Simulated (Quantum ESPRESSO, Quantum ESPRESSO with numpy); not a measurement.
# LaN: Seebeck coefficient, 900 K against p-type doping, fitted and tested on a withheld row

System: LaN, 2 La and 2 N in the cell, space group P4/nmm. Cell as run: a = 4.359, b = 4.359, c = 3.550 Å, angles 90.0, 90.0, 90.0°, 4 atoms. From the study “LaN: band edges, effective masses and transport”.

Method: DFT LDA, scalar-relativistic, plane waves, GBRV ultrasoft pseudopotentials (Quantum ESPRESSO 7.5). Settings shared by all rows: cutoff 45 Ry. Semilocal functionals usually give gaps that are too small, and light masses that are too light along with them. Spin–orbit coupling is left out, which can shift and split bands of the heavier elements.

Mean of the diagonal.

Results; the value marked ? is withheld:

```
p-type doping (cm⁻³)  Seebeck coefficient, 900 K (μV/K)
            1.000e17                              353.8
            1.000e18                              725.0
            3.000e18                              649.8
            1.000e19                              548.4
            3.000e19                                  ?
            1.000e20                              351.5
            3.000e20                              259.8
            1.000e21                              166.8
```

Q: What Seebeck coefficient, 900 K should the row at p-type doping = 3.000e19 cm⁻³ hold? Fit a suitable law to the other rows.

**Law.** For a non-degenerate semiconductor the Seebeck coefficient moves by (k/e) ln 10 = 198 μV/K for each decade of carriers, a straight line in log10 n. Only rows with |S| over 200 μV/K (a picked bound, near the onset of degeneracy) and past any maximum of |S| are used. In symbols, S = c0 + c1 log10 n, with Seebeck coefficient, 900 K in μV/K.

**Fit.** Least squares on 4 rows: the means are 19.4885 for log10 n and 452.375 for the value; the sums about the means are Sxx = 2.50053 and Sxy = -488.562. So c1 = Sxy/Sxx = -195.383 and c0 = 452.375 − c1 × 19.4885 = 4260.1.

```
p-type doping (cm⁻³)  log10 n  computed     fit  computed − fit
            3.000e18   18.477     649.8  650.01           -0.21
            1.000e19       19     548.4  547.82            0.58
            1.000e20       20     351.5  352.44           -0.94
            3.000e20   20.477     259.8  259.24            0.56
```

The slope is -195 μV/K a decade, 98 % of the non-degenerate 198.

**Prediction.** At p-type doping = 3.000e19 cm⁻³, log10 n = 19.477, so the law predicts 454.63 μV/K. The computed value is 454.2 μV/K, 0.43 below the prediction (0.1 % of it). The row lies between fitted rows, so this is an interpolation. The miss is smaller than the rms residual of the fit, 0.63.

Measured cost of this study's runs, whether or not they are used above (Quantum ESPRESSO's pw.x, LDA, LaN, 4 atoms, cutoff 45 Ry), all on 4 MPI ranks of Intel Xeon Platinum 8488C (Sapphire Rapids), shared host:

| run | k-mesh | dense mesh | runs | wall time |
| --- | --- | --- | --- | --- |
| SCF | 4×4×6 | – | 1 | 12 s |
| cell relaxation | 6×6×6 | – | 1 | 2.6 min |
| SCF | 6×6×6 | – | 1 | 17 s |
| states at fixed density | 14×14×16 | 14×14×16 | 1 | 65 s |
| bands at fixed density | – | – | 4 | 8.7 to 29 s each |

Each time is that of one step. Some steps read the files of earlier runs, which need not all be listed here.

[Launcher and loader lines and one remark on files are left out of these logs.]

[Logs are printed without paths, hosts, clocks, repeated set-up lines and the standing remarks that a program may print on its own settings, such as how far it seeks lower states.]

[Hosts, paths, dates, database ids (printed as entryN), source tags and the programs' standing remarks are cut or masked in the printed files.]
